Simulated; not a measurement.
## G0W0 on several functionals: KMgH3 (Pm-3m)

How much of the starting functional survives in the G0W0 gap of KMgH3 (Pm-3m)?

Calculated with an electronic-structure code; G0W0 on several functionals, plane waves, PAW.

This is a report of a sequence of runs, with most program output left out.

In doubt: masses and optical values from hybrid runs of this build are listed as unsure (step 4), which bears on the screening that GW takes from such a start.

## 1. The starting structure

The structure is cubic, space group Pm-3m (No. 221). Conventional cell: a = 4.025 Å, b = 4.025 Å, c = 4.025 Å, α = 90.00°, β = 90.00°, γ = 90.00°. Nearest to K lie 12 H at 2.85 Å. Nearest to Mg lie 6 H at 2.01 Å. Nearest to H lie 2 Mg at 2.01 Å and 8 H at 2.85 Å and 4 K at 2.85 Å. Farther neighbours are not listed.

The cell and positions come from the Crystallography Open Database and are kept as given unless a step says otherwise. The default PAW set here is soft_2. Its files were made with PBE.

## 2. G0W0 on LDA

G0W0 replaces the xc potential by the self-energy, built once from these orbitals. Only a window of levels is corrected, while the sums run over the empty bands that the input names.

This step: G0W0 on LDA, plane waves, PAW.

Input file input.yaml:

```yaml
crystal:
  lattice:
    - [4.025, 0.0, 0.0]
    - [0.0, 4.025, 0.0]
    - [0.0, 0.0, 4.025]
  atoms:
    - { symbol: K, position: [0.0, 0.0, 0.0] }
    - { symbol: Mg, position: [0.5, 0.5, 0.5] }
    - { symbol: H, position: [0.0, 0.5, 0.5] }
    - { symbol: H, position: [0.5, 0.0, 0.5] }
    - { symbol: H, position: [0.5, 0.5, 0.0] }
kpoints:
  mp_grid: { grid: [4, 4, 4] }
hamiltonian:
  xc: lda
scf:
  occupations: { method: fixed }
gw:
  n_empty_bands: 194
  ecut_chi: 120
  qp_bands: [v2, c2]
  qp_kpoints: band_edges
  screening: { model: contour_deformation }
```

Command:

```
$ dft run input.yaml --threads 3 --pin off --max-ram 92160MiB --backend cuda --events-out ev --progress --plain --runs-dir out --devices 1 --max-vram 13GiB
```

Wall time 6.9 s (1 × NVIDIA H100 80GB HBM3 (shared by 6 runs) with 3 threads of AMD EPYC 7R13 (Zen 3), shared host); peak memory 1.1 GiB; 8.5 s of CPU time.

Numbers from this step:

| Property | Result |
| --- | --- |
| bands summed | 205 |
| RPA ε∞ on this mesh (eigenvalues) | 3.566, 3.566, 3.566 |
| plane waves in the screening matrix | 179 |
| q-points in the mesh | 64 |
| G0W0 gap on the mesh | 4.294 eV |
| k of the valence top | 0, 0, -0.5 |
| k of the conduction bottom | -0.5, -0.5, -0.5 |
| starting gap on the mesh | 2.057 eV |
| Z at the valence top | 0.7663 |
| Z at the conduction bottom | 0.8073 |
| least direct G0W0 gap on the computed points | 6.423 eV |

The gap on the mesh goes from 2.06 eV to 4.29 eV, a correction of +2.24 eV. Between the two edge states, bare exchange in place of the xc potential would open the gap by 7.62 eV, and correlation takes back 5.39 eV.

## 3. G0W0 on r2SCAN

One-shot GW remembers its start. Another functional's orbitals and levels show by how much.

This step: G0W0 on r2SCAN, plane waves, PAW.

input.yaml: that of step 2 with these lines changed.

```diff
@@ -14,3 +14,3 @@
 hamiltonian:
-  xc: lda
+  xc: r2scan
 scf:
```

Run time: 12 s. Hardware: 1 × NVIDIA H100 80GB HBM3 (shared by 6 runs) with 3 threads; peak memory 1.2 GiB.

Numbers from this step:

- bands summed: 205
- RPA ε∞ on this mesh (eigenvalues): 2.950, 2.950, 2.950
- plane waves in the screening matrix: 179
- q-points in the mesh: 64
- G0W0 gap on the mesh: 4.926 eV
- k of the valence top: 0, 0, -0.5
- k of the conduction bottom: -0.5, -0.5, -0.5
- starting gap on the mesh: 3.110 eV
- Z at the valence top: 0.7886
- Z at the conduction bottom: 0.8292
- least direct G0W0 gap on the computed points: 7.101 eV

Against the run with 4×4×4 mesh, 194 empty bands, screening to 120 eV on LDA, the gap moves by +0.63 eV, while the start moved by +1.05 eV.

## 4. G0W0 on HSE06

This step: G0W0 on HSE06, plane waves, PAW.

input.yaml: that of step 3 with these lines changed.

```diff
@@ -14,3 +14,3 @@
 hamiltonian:
-  xc: r2scan
+  xc: hse06
 scf:
```

Elapsed: 13 s, on 1 × NVIDIA H100 80GB HBM3 (shared by 6 runs) with 3 threads; peak memory 1.2 GiB; 16 s of CPU time.

Numbers from this step:

```yaml
bands_summed: 205
rpa_eps_infinity_on_this_mesh_eigenvalues: 2.824, 2.824, 2.824
plane_waves_in_the_screening_matrix: 179
g0w0_gap_on_the_mesh: 5.113 eV
k_of_the_valence_top: 0, 0, -0.5
k_of_the_conduction_bottom: -0.5, -0.5, -0.5
starting_gap_on_the_mesh: 3.467 eV
least_direct_g0w0_gap_on_the_computed_points: 7.347 eV
```

Against the run with 4×4×4 mesh, 194 empty bands, screening to 120 eV on r2SCAN, the gap moves by +0.19 eV, while the start moved by +0.36 eV.

## 5. Side by side

All on the 4×4×4 mesh with 194 empty bands and screening to 120 eV. Times are wall times on 1 × NVIDIA H100 80GB HBM3 (shared by 6 runs) with 3 threads of AMD EPYC 7R13 (Zen 3), shared host, good to a factor of about two.

```csv
start,starting gap (eV),shift (eV),G0W0 gap (eV),RPA ε∞ (harmonic mean),"Z (valence, conduction)",time
LDA,2.06,+2.24,4.29,3.57,"0.77, 0.81",6.9 s
r2SCAN,3.11,+1.82,4.93,2.95,"0.79, 0.83",12 s
HSE06,3.47,+1.65,5.11,2.82,"0.80, 0.84",13 s
```

How the two edges are built up, in eV (the quasiparticle level is the starting level plus Σx plus Σc less Vxc):

```csv
run,edge,start,Σx,Σc,Vxc,Z,QP
LDA,valence top,2.98,-14.32,1.91,-11.03,0.77,1.60
LDA,conduction bottom,5.03,-5.89,-3.48,-10.23,0.81,5.89
r2SCAN,valence top,2.73,-14.85,1.86,-11.72,0.79,1.46
r2SCAN,conduction bottom,5.84,-5.42,-3.26,-9.23,0.83,6.39
HSE06,valence top,2.35,-14.75,1.69,-11.98,0.80,1.28
HSE06,conduction bottom,5.82,-5.46,-3.22,-9.25,0.84,6.39
```

For a hybrid start, Vxc holds its share of exact exchange.

## 6. Results

```
G0W0@LDA     : 4.29 eV (start 2.06 eV)
G0W0@r2SCAN  : 4.93 eV (start 3.11 eV)
G0W0@HSE06   : 5.11 eV (start 3.47 eV)
known limits : not at the basis limit; coarse k mesh
```

In words: The starting gaps span 1.41 eV and the G0W0 gaps 0.82 eV. Between LDA and HSE06, 0.82 eV of the 1.41 eV survives, 58 %. HSE06 screens less than LDA (ε∞ 2.82 against 3.57). Of the 0.82 eV by which its G0W0 gap is higher, the correlation part gives +0.47 eV, and exchange with the one-particle terms, which follow the orbitals, +0.35 eV. The smallest correction, +1.65 eV, is on HSE06, the start nearest to reproducing itself. Bands and cutoff are finite, so the gap is not at the basis limit. The miss can reach some tenths of an eV and take either sign; the mesh is an error of its own. The 4×4×4 mesh is coarse for this cell (its supercell is 16 Å along the shortest edge). The RPA ε∞ on it, from the LDA start, is 3.57; such meshes misread the long-range screening, most where the gap is narrow. This is the ideal cubic cell; many perovskites, halides above all, are cubic only on average, and local tilts or off-centring can widen the gap.

[Paths, hosts, dates, memory and timing lines, banners, echoed tables and standing remarks are left out of the program output.]

[Logs are printed without paths, hosts, clocks, repeated set-up lines and the standing remarks that a program may print on its own settings, such as how far it seeks lower states.]

[Runs of the session that timed out or met a known fault of the program may be left out.]

[Cells called generated may have been cut or substituted from an entry of the Crystallography Open Database or the Materials Project.]

[Hosts, paths, dates, database ids (printed as entryN), source tags and the programs' standing remarks are cut or masked in the printed files.]
